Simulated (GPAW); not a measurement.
# Core-hole calculation of the Br K edge in AgBr (Fm-3m), part 2 of 3

What does one-electron theory with a core hole give for the Br K edge of AgBr (Fm-3m)?

GPAW 26.7.0; X-ray absorption from dipole matrix elements to empty bands, plane-wave PAW PBE.

So far. Step 2 (The field without a hole): The mesh shows a gap of 0.65 eV, so the hole is first treated in a charged cell, without the excited electron. Step 3 (Spectrum without a core hole, Br atom 2): Main maxima below 30 eV (height): 7.2 eV (2.16), 17.6 eV (1.22), 22.4 eV (1.10) and 27.2 eV (1.50). A K edge sees empty p states on the absorber.

The database entry behind the starting cell differs from later determinations by our own check (about 0.6 % short of the room-temperature cell), so it need not match the best structure at ambient conditions.

### Step 5. Spectrum with FCH, Br atom 2

The holes are 7.0 Å apart. In GPAW the data set carries the hole's charge, so charge=0 means a charged cell and charge=-1 a neutral one. The excited electron is left out and a uniform background balances the charge. After the field has converged, empty bands are computed with the density fixed and the dipole matrix elements are summed.

Input file xas.py:

```python
import numpy as np
from ase import Atoms
from ase.parallel import parprint, paropen
from gpaw import GPAW, PW, FermiDirac, Mixer, MixerDif, setup_paths
from gpaw.test import gen
setup_paths.insert(0, '.')
gen('Br', name='fch1s', xcname='PBE', corehole=(1, 0, 1), write_xml=True)
from gpaw.mpi import world
world.barrier()

atoms = Atoms('Ag6Br6',
    cell=[[2.87015, 5.7403, 2.87015],
     [5.7403, -2.87015, -2.87015],
     [-2.87015, 5.7403, -2.87015]],
    scaled_positions=[[0, 0, 0],
     [0.5, 0.33333333, 0.16666667],
     [0, 0.66666667, 0.33333333],
     [0, 0.33333333, 0.66666667],
     [0.5, 0.66666667, 0.83333333],
     [0.5, 0, 0.5],
     [0.75, 0, 0.75],
     [0.25, 0.33333333, 0.91666667],
     [0.75, 0.66666667, 0.08333333],
     [0.75, 0.33333333, 0.41666667],
     [0.25, 0.66666667, 0.58333333],
     [0.25, 0, 0.25]],
    pbc=True)
atoms.calc = calc = GPAW(legacy_gpaw=True, mode=PW(430), xc='PBE', setups={6: 'fch1s'},
    kpts={'size': (3, 3, 3), 'gamma': True}, occupations=FermiDirac(0.02),
    charge=0, mixer=Mixer(0.1, 5, 50), maxiter=150,
    convergence={'density': 0.0001}, txt='scf.txt')
energy = atoms.get_potential_energy() + calc.get_reference_energy()
ef = calc.get_fermi_level()
out = dict(energy=energy, fermi=ef, forces=atoms.get_forces().tolist())
parprint(f'all-electron energy {energy:.4f} eV, Fermi level {ef:.4f} eV')
ev = np.array([[calc.get_eigenvalues(k, s) for k in range(len(calc.get_ibz_k_points()))] for s in range(calc.get_number_of_spins())])
out['homo'], out['lumo'], out['counts'] = ev[ev < ef].max(), ev[ev > ef].min(), sorted(set((ev < ef).sum((0, 2)).tolist()))
out['filled'] = (ev[:, 0] < ef).sum(1).tolist()

from ase.units import Ha
from gpaw.xas import dipole_matrix_elements
nb = int(calc.get_number_of_electrons() / 2) + 171
top, nb = nb, nb + 8 + nb // 12
nscf = calc.fixed_density(kpts={'size': (3, 3, 3), 'gamma': True}, nbands=nb,
    convergence={'bands': top, 'eigenstates': 1e-5}, maxiter=60, txt='nscf.txt')
cell = atoms.cell.array
ops = [cell.T @ U.T @ np.linalg.inv(cell.T) for U in nscf.wfs.kd.symmetry.op_scc]
filled = [72]  # bands filled in the ground state, by spin
E = np.arange(-6, 34, 0.1)
fwhm = np.interp(E, [4, 25], [2.52, 3.5])
Y, X, zero, highest = 0, 0, 1e9, 1e9
for spin in range(nscf.get_number_of_spins()):
    wfs = nscf.wfs
    A = dipole_matrix_elements(wfs.setups[6])
    eps = np.zeros((wfs.kd.nibzkpts, nb))
    d = np.zeros((3, A.shape[1], wfs.kd.nibzkpts, nb), complex)
    for kpt in wfs.kpt_u:
        if kpt.s == spin and 6 in kpt.P_ani:
            eps[kpt.k] = kpt.eps_n * Ha
            d[:, :, kpt.k] = (kpt.weight * wfs.nspins / 2) ** 0.5 * np.inner(A, kpt.P_ani[6])
    world.sum(eps)
    world.sum(d)
    T = np.einsum('amkn,bmkn->abkn', d, d.conj()).real
    T = sum(np.einsum('ai,ijkn,bj->abkn', R, T, R) for R in ops) / len(ops)
    empty = np.ones_like(eps, bool) & (np.arange(nb) >= filled[spin])
    zero, highest = min(zero, eps[empty].min()), min(highest, eps[:, top - 1].min())
    lines = [(eps, T, empty)] if spin == 0 else lines + [(eps, T, empty)]
for eps, T, empty in lines:
    f = np.einsum('aakn->akn', T).reshape(3, -1)
    x = eps.ravel() - zero
    w = np.interp(x, E, fwhm) / 2.35482
    g = np.exp(-0.5 * ((E[:, None] - x) / w) ** 2) / (w * (2 * np.pi) ** 0.5)
    Y = Y + (f * empty.ravel()) @ g.T
    X = X + (f * ~empty.ravel()) @ g.T
out.update(E=E.round(2).tolist(), xas=Y.tolist(), xes=X.tolist(), zero=zero, valid=highest - zero, nk=len(eps), nb=nb)
for i in range(0, len(E), 10):
    parprint(f'{E[i]:7.2f}', *(f'{v:10.3e}' for v in Y[:, i]))
import json
with paropen('out.json', 'w') as f:
    json.dump(out, f)
```

The run is started by

```sh
OMP_NUM_THREADS=1 mpirun -n 4 gpaw python xas.py
```

Numbers of over 12 decimals in the logs are rounded to 6 here.

The log of the run:

```text
Input parameters:
  convergence: {density: 0.0001}
  kpts: {gamma: True,
         size: (3, 3, 3)}
  maxiter: 150
  mixer: {backend: pulay,
          beta: 0.1,
          method: separate,
          nmaxold: 5,
          weight: 50}
  mode: {ecut: 430.0,
         name: pw}
  occupations: {fixmagmom: False,
                name: fermi-dirac,
                width: 0.02}
  setups: {6: fch1s}
  xc: PBE

Initialize ...

[... PAW data sets ...]

Reference energy: -1279478.202557  # eV

Spin-paired calculation

[... convergence settings ...]
Symmetries present (total): 2
  [... symmetry matrices ...]

27 k-points: 3 x 3 x 3 Monkhorst-Pack grid
10 k-points in the irreducible part of the Brillouin zone
       k-points in crystal coordinates                weights
   0:     0.00000000    0.00000000    0.00000000          1/27
   1:     0.00000000    0.33333333   -0.33333333          4/27
   2:     0.00000000    0.33333333    0.00000000          2/27
   3:     0.00000000    0.33333333    0.33333333          2/27
   4:     0.33333333   -0.33333333   -0.33333333          2/27
   5:     0.33333333    0.00000000    0.00000000          2/27
   6:     0.33333333    0.00000000    0.33333333          4/27
   7:     0.33333333    0.33333333   -0.33333333          4/27
   8:     0.33333333    0.33333333    0.00000000          4/27
   9:     0.33333333    0.33333333    0.33333333          2/27

Wave functions: Plane wave expansion
  Cutoff energy: 430.000 eV
  Number of coefficients (min, max): 5715, 5767
  Pulay-stress correction: 0.000000 eV/Ang^3 (de/decut=0.000000)
  Using FFTW library
  Wavefunction extrapolation:
    Improved wavefunction reuse through dual PAW basis

Occupation numbers: Fermi-Dirac:
  width: 0.0200  # eV

Eigensolver
   Davidson(niter=2)

Densities:
  Coarse grid: 35*35*35 grid
  Fine grid: 70*70*70 grid
  Total Charge: 1.000000

Density mixing:
  Method: separate
  Backend: pulay
  Linear mixing parameter: 0.1
  old densities: 5
  Width of damping distribution: 1.1
  Damping of long wavelength oscillations: 50

[... Hamiltonian set-up ...]
Number of atoms: 12
Number of atomic orbitals: 96
Number of bands in calculation: 91
Number of valence electrons: 144
Bands to converge: occupied

... initialized

Initializing position-dependent things.

Density initialized from atomic densities
Creating initial wave functions:
  91 bands from LCAO basis set

             Br
           Ag     Br

         Br     Ag     Br

       Ag  Br     Ag

         Ag     Br
              Ag

Atomic positions and initial magnetic moments

Positions:
   0 Ag     0.000000    0.000000    0.000000    ( 0.0000,  0.0000,  0.0000)
   1 Ag     2.870150    2.870150    0.000000    ( 0.0000,  0.0000,  0.0000)
   2 Ag     2.870150   -0.000000   -2.870150    ( 0.0000,  0.0000,  0.0000)
   3 Ag    -0.000000    2.870150   -2.870150    ( 0.0000,  0.0000,  0.0000)
   4 Ag     2.870150    5.740300   -2.870150    ( 0.0000,  0.0000,  0.0000)
   5 Ag     0.000000    5.740300    0.000000    ( 0.0000,  0.0000,  0.0000)
   6 Br    -0.000000    8.610450   -0.000000    ( 0.0000,  0.0000,  0.0000)
   7 Br    -0.000000    5.740300   -2.870150    ( 0.0000,  0.0000,  0.0000)
   8 Br     5.740300    2.870150   -0.000000    ( 0.0000,  0.0000,  0.0000)
   9 Br     2.870150    5.740300   -0.000000    ( 0.0000,  0.0000,  0.0000)
  10 Br     2.870150    2.870150   -2.870150    ( 0.0000,  0.0000,  0.0000)
  11 Br     0.000000    2.870150    0.000000    ( 0.0000,  0.0000,  0.0000)

Unit cell:
           periodic     x           y           z      points  spacing
  1. axis:    yes    2.870150    5.740300    2.870150    35     0.1894
  2. axis:    yes    5.740300   -2.870150   -2.870150    35     0.1740
  3. axis:    yes   -2.870150    5.740300   -2.870150    35     0.1663

  Lengths:   7.030403   7.030403   7.030403
  Angles:  120.000000  70.528779  99.594068

Effective grid spacing dv^(1/3) = 0.1877

iter:   1   -47.484407
iter:   2   -46.472338   -2.05  -1.53
iter:   3   -45.277235   -1.76  -1.62
iter:   4   -45.281076   -3.25  -1.84
iter:   5   -45.207959   -3.10  -2.01
iter:   6   -45.199572   -3.17  -2.53
iter:   7   -45.194529c  -4.17  -2.62
iter:   8   -45.194288c  -5.29  -3.24
iter:   9   -45.194007c  -4.94  -3.26
iter:  10   -45.194007c  -6.44  -3.68
iter:  11   -45.194015c  -6.58  -3.75
iter:  12   -45.194032c  -7.09  -3.91
iter:  13   -45.194031c  -6.85  -4.09c
iter:  14   -45.194032c  -7.75c -4.25c

Converged after 14 iterations.

Dipole moment: (0.007372, 0.824123, 0.007372) |e|*Ang

Energy contributions relative to reference atoms: (reference = -1279478.202557)

Kinetic:        +45.223668
Potential:      -59.496162
External:        +0.000000
XC:             -31.023151
Entropy (-ST):   -0.000000
Local:           +0.101613
SIC:             +0.000000
--------------------------
Free energy:    -45.194032
Extrapolated:   -45.194032

Showing only first 2 kpts
 Kpt  Band  Eigenvalues  Occupancy
  0    70      4.11104    2.00000
  0    71      4.13165    2.00000
  0    72      4.74946    0.00000
  0    73      7.77641    0.00000

  1    70      3.67616    2.00000
  1    71      3.83880    2.00000
  1    72      6.34750    0.00000
[...]
Fermi level: 4.47311

Gap: 0.581 eV
Transition (v -> c):
  (s=0, k=4, n=71, [0.33, -0.33, -0.33]) -> (s=0, k=0, n=72, [0.00, 0.00, 0.00])
Direct/indirect transitions are different
Direct gap: 0.618 eV
Transition at: (s=0, k=0, n=71, [0.00, 0.00, 0.00])

Forces in eV/Ang:
  0 Ag    0.03960    0.59793    0.03960
  1 Ag   -0.03312   -0.03346   -0.59599
  2 Ag    0.03309    0.03346    0.59603
  3 Ag    0.59603    0.03346    0.03309
  4 Ag   -0.59599   -0.03346   -0.03312
  5 Ag   -0.03960   -0.59793   -0.03960
  6 Br   -0.00000   -0.00000   -0.00000
  7 Br   -0.15645    0.00000    0.15645
  8 Br   -0.01183   -0.00000    0.01183
  9 Br    0.01183   -0.00000   -0.01183
 10 Br    0.15645    0.00000   -0.15645
 11 Br    0.00000    0.00000    0.00000
Scalar-relativistic atomic PBE calculation for Br (Bromine, Z=35)
Core hole in 1s state (1s occupation: 1.0)
600 radial gridpoints.
|------------------------------------------------|
|------------------------------------------------|
[... the atom generator's iteration count ...]

Energy contributions:
-------------------------
Kinetic:    +2146.133069
XC:           -81.240273
Potential:  -4173.569132
-------------------------
Total:      -2108.676336

state      eigenvalue         ekin         rmax
-----------------------------------------------
1s^1.0 :  -505.030506   633.827042        0.028
2s^2.0 :   -67.688277   127.898969        0.156
2p^6.0 :   -60.887224   125.678117        0.124
3s^2.0 :    -9.946499    31.095778        0.472
3p^6.0 :    -7.598911    28.722583        0.464
3d^10.0:    -3.456747    23.929119        0.411
4s^2.0 :    -1.228666     5.087703        1.343
4p^5.0 :    -0.719928     3.689148        1.520
-----------------------------------------------
(units: Bohr and Hartree)

Generating PAW setup
Kinetic energy of the core from tauc = 2143.050919599077
Cutoffs:
rc(s)=2.100
rc(p)=2.100
rc(d)=2.100
rc(vbar)=1.890
rc(comp)=2.100
rc(nct)=2.100

Kinetic energy of the core states: 2117.511921
Charge: 1.0
Core electrons: 27.0
Valence electrons: 7.0
Pseudo-core charge: 0.189165
Shape function alpha=2.268
Pseudo-electron charge 7.724433
state    eigenvalue         norm
--------------------------------
4s(2) :    -1.228666     1.298287
*s    :    -0.228666
4p(5) :    -0.719928     0.987739
*p    :     0.280072
*d    :     0.000000
--------------------------------

Diagonalizing with gridspacing h=0.050

state   all-electron     PAW
-------------------------------
4s:      -1.228666    -1.229545
4p:      -0.719928    -0.720459
*d:                   -0.136711
*f:                   -0.017087
-------------------------------
all-electron energy -1279523.3966 eV, Fermi level 4.4731 eV
[...]
31.00  6.282e-08  6.373e-08  6.282e-08
  32.00  6.294e-08  6.184e-08  6.294e-08
  33.00  6.679e-08  6.411e-08  6.679e-08
```

Elapsed: 2.6 min, on 4 MPI ranks of Arm Neoverse V2, shared host; peak memory 0.39 GiB; 10 min of CPU time.

The Br K spectrum, Br atom 2, full core hole (charged cell) (energy from the lowest empty level; intensity scaled to a mean of 1 over the first 20 eV):

```
E (eV)  intensity
  -2.0       0.00
  -1.5       0.00
  -1.0       0.01
  -0.5       0.02
   0.0       0.06
   0.5       0.14
   1.0       0.28
   1.5       0.48
   2.0       0.73
   2.5       0.98
   3.0       1.16
   3.5       1.23
   4.0       1.24
   4.5       1.26
   5.0       1.36
   5.5       1.55
   6.0       1.76
   6.5       1.90
   7.0       1.88
   7.5       1.67
   8.0       1.36
   8.5       1.05
   9.0       0.81
   9.5       0.67
  10.0       0.59
  10.5       0.54
  11.0       0.49
  11.5       0.45
  12.0       0.43
  12.5       0.43
  13.0       0.48
  13.5       0.57
  14.0       0.69
  14.5       0.84
  15.0       0.99
  15.5       1.12
  16.0       1.23
  16.5       1.29
  17.0       1.32
  17.5       1.32
  18.0       1.30
  18.5       1.26
  19.0       1.21
  19.5       1.18
  20.0       1.15
  20.5       1.14
  21.0       1.14
  21.5       1.14
  22.0       1.15
  22.5       1.17
  23.0       1.21
  23.5       1.26
  24.0       1.33
  24.5       1.41
  25.0       1.48
  25.5       1.55
  26.0       1.57
  26.5       1.56
  27.0       1.50
  27.5       1.41
  28.0       1.32
  28.5       1.24
  29.0       1.18
  29.5       1.13
  30.0       1.09
  30.5       1.05
  31.0       1.02
  31.5       1.01
  32.0       1.01
```

Main maxima below 30 eV (height): 6.6 eV (1.91), 17.2 eV (1.33) and 26.0 eV (1.57). 

### Step 6. Excitation energy, Br atom 2

With the excited electron kept in the cell the system stays neutral, and the energy difference is an excitation energy by itself. In a small cell that electron takes up a good share of the lowest empty band, or all of one, which shifts the value from the true onset.

Changed against the first core-hole run: core hole to XCH, with the smearing that suits a partly filled band.

Input file scf.py:

```python
import numpy as np
from ase import Atoms
from ase.parallel import parprint, paropen
from gpaw import GPAW, PW, FermiDirac, Mixer, MixerDif, setup_paths
from gpaw.test import gen
setup_paths.insert(0, '.')
gen('Br', name='fch1s', xcname='PBE', corehole=(1, 0, 1), write_xml=True)
from gpaw.mpi import world
world.barrier()

atoms = Atoms('Ag6Br6',
    cell=[[2.87015, 5.7403, 2.87015],
     [5.7403, -2.87015, -2.87015],
     [-2.87015, 5.7403, -2.87015]],
    scaled_positions=[[0, 0, 0],
     [0.5, 0.33333333, 0.16666667],
     [0, 0.66666667, 0.33333333],
     [0, 0.33333333, 0.66666667],
     [0.5, 0.66666667, 0.83333333],
     [0.5, 0, 0.5],
     [0.75, 0, 0.75],
     [0.25, 0.33333333, 0.91666667],
     [0.75, 0.66666667, 0.08333333],
     [0.75, 0.33333333, 0.41666667],
     [0.25, 0.66666667, 0.58333333],
     [0.25, 0, 0.25]],
    pbc=True)
atoms.calc = calc = GPAW(legacy_gpaw=True, mode=PW(430), xc='PBE', setups={6: 'fch1s'},
    kpts={'size': (3, 3, 3), 'gamma': True}, occupations=FermiDirac(0.04),
    charge=-1, mixer=Mixer(0.1, 5, 50), maxiter=150,
    convergence={'density': 0.0001}, txt='scf.txt')
energy = atoms.get_potential_energy() + calc.get_reference_energy()
ef = calc.get_fermi_level()
out = dict(energy=energy, fermi=ef, forces=atoms.get_forces().tolist())
parprint(f'all-electron energy {energy:.4f} eV, Fermi level {ef:.4f} eV')
ev = np.array([[calc.get_eigenvalues(k, s) for k in range(len(calc.get_ibz_k_points()))] for s in range(calc.get_number_of_spins())])
out['homo'], out['lumo'], out['counts'] = ev[ev < ef].max(), ev[ev > ef].min(), sorted(set((ev < ef).sum((0, 2)).tolist()))
out['filled'] = (ev[:, 0] < ef).sum(1).tolist()
import json
with paropen('out.json', 'w') as f:
    json.dump(out, f)
```

The run is started by

```sh
OMP_NUM_THREADS=1 mpirun -n 4 gpaw python scf.py
```

The log of the run:

```text
Input parameters:
  charge: -1
  convergence: {density: 0.0001}
  kpts: {gamma: True,
         size: (3, 3, 3)}
  maxiter: 150
  mixer: {backend: pulay,
          beta: 0.1,
          method: separate,
          nmaxold: 5,
          weight: 50}
  mode: {ecut: 430.0,
         name: pw}
  occupations: {fixmagmom: False,
                name: fermi-dirac,
                width: 0.04}
  setups: {6: fch1s}
  xc: PBE

[...]
4s(2) :    -1.228666     1.298287
*s    :    -0.228666
4p(5) :    -0.719928     0.987739
*p    :     0.280072
*d    :     0.000000
--------------------------------

Diagonalizing with gridspacing h=0.050

state   all-electron     PAW
-------------------------------
4s:      -1.228666    -1.229545
4p:      -0.719928    -0.720459
*d:                   -0.136711
*f:                   -0.017087
-------------------------------
all-electron energy -1279517.3399 eV, Fermi level 6.3126 eV
[key lines of the parts left out:]
Converged after 14 iterations.
Dipole moment: (-0.017027, 0.749306, -0.017027) |e|*Ang
Free energy:    -39.142948
Fermi level: 6.31264
```

It took 38 s on 4 MPI ranks; peak memory 0.26 GiB; 2.5 min of CPU time.

### Step 7. Reference energy of the supercell

The mesh changes for the next run, so it gets a reference energy of its own.

scf.py: that of step 6 with these lines changed.

```diff
@@ -6,3 +6,3 @@
 setup_paths.insert(0, '.')
-gen('Br', name='fch1s', xcname='PBE', corehole=(1, 0, 1), write_xml=True)
+gen('Br', name='nch1s', xcname='PBE', corehole=(1, 0, 0), write_xml=True)
 from gpaw.mpi import world
@@ -27,5 +27,5 @@
     pbc=True)
-atoms.calc = calc = GPAW(legacy_gpaw=True, mode=PW(430), xc='PBE', setups={6: 'fch1s'},
-    kpts={'size': (3, 3, 3), 'gamma': True}, occupations=FermiDirac(0.04),
-    charge=-1, mixer=Mixer(0.1, 5, 50), maxiter=150,
+atoms.calc = calc = GPAW(legacy_gpaw=True, mode=PW(430), xc='PBE', setups={6: 'nch1s'},
+    kpts={'size': (2, 2, 2), 'gamma': True}, occupations=FermiDirac(0.02),
+    charge=0, mixer=Mixer(0.1, 5, 50), maxiter=150,
     convergence={'density': 0.0001}, txt='scf.txt')
```

The log of the run:

```text
Input parameters:
  convergence: {density: 0.0001}
  kpts: {gamma: True,
         size: (2, 2, 2)}
  maxiter: 150
  mixer: {backend: pulay,
          beta: 0.1,
          method: separate,
          nmaxold: 5,
          weight: 50}
  mode: {ecut: 430.0,
         name: pw}
  occupations: {fixmagmom: False,
                name: fermi-dirac,
                width: 0.02}
  setups: {6: nch1s}
  xc: PBE

Initialize ...

[...]
4s(2) :    -0.739423     1.281786
*s    :     0.260577
4p(5) :    -0.288869     1.012387
*p    :     0.711131
*d    :     0.000000
--------------------------------

Diagonalizing with gridspacing h=0.050

state   all-electron     PAW
-------------------------------
4s:      -0.739423    -0.739830
4p:      -0.288869    -0.289260
*d:                    0.042394
*f:                    0.074501
-------------------------------
all-electron energy -1293030.7328 eV, Fermi level 4.5255 eV
[key lines of the parts left out:]
Converged after 11 iterations.
Dipole moment: (0.000000, 0.000000, 0.000000) |e|*Ang
Free energy:    -30.287447
Fermi level: 4.52545
```

The job ended after 20 s (4 MPI ranks; peak memory 0.25 GiB).

Reference energy: -1293030.733 eV with the cores included.

(Part 2 of 3 ends here.)

[Banner, clock and machine lines of the logs are left out without a mark of their own.]

[Logs are printed without paths, hosts, clocks, repeated set-up lines and the standing remarks that a program may print on its own settings, such as how far it seeks lower states.]

[Hosts, paths, dates, database ids (printed as entryN), source tags and the programs' standing remarks are cut or masked in the printed files.]

[Lists of maxima count a maximum above −3 eV only where it reaches 4 % of the highest in the window and stands out from its surroundings by 2 % of it (1.5 % where it reaches 55 %); shoulders and weaker maxima are passed over, and of the rest the first, up to two pre-edge ones and the few strongest are named.]
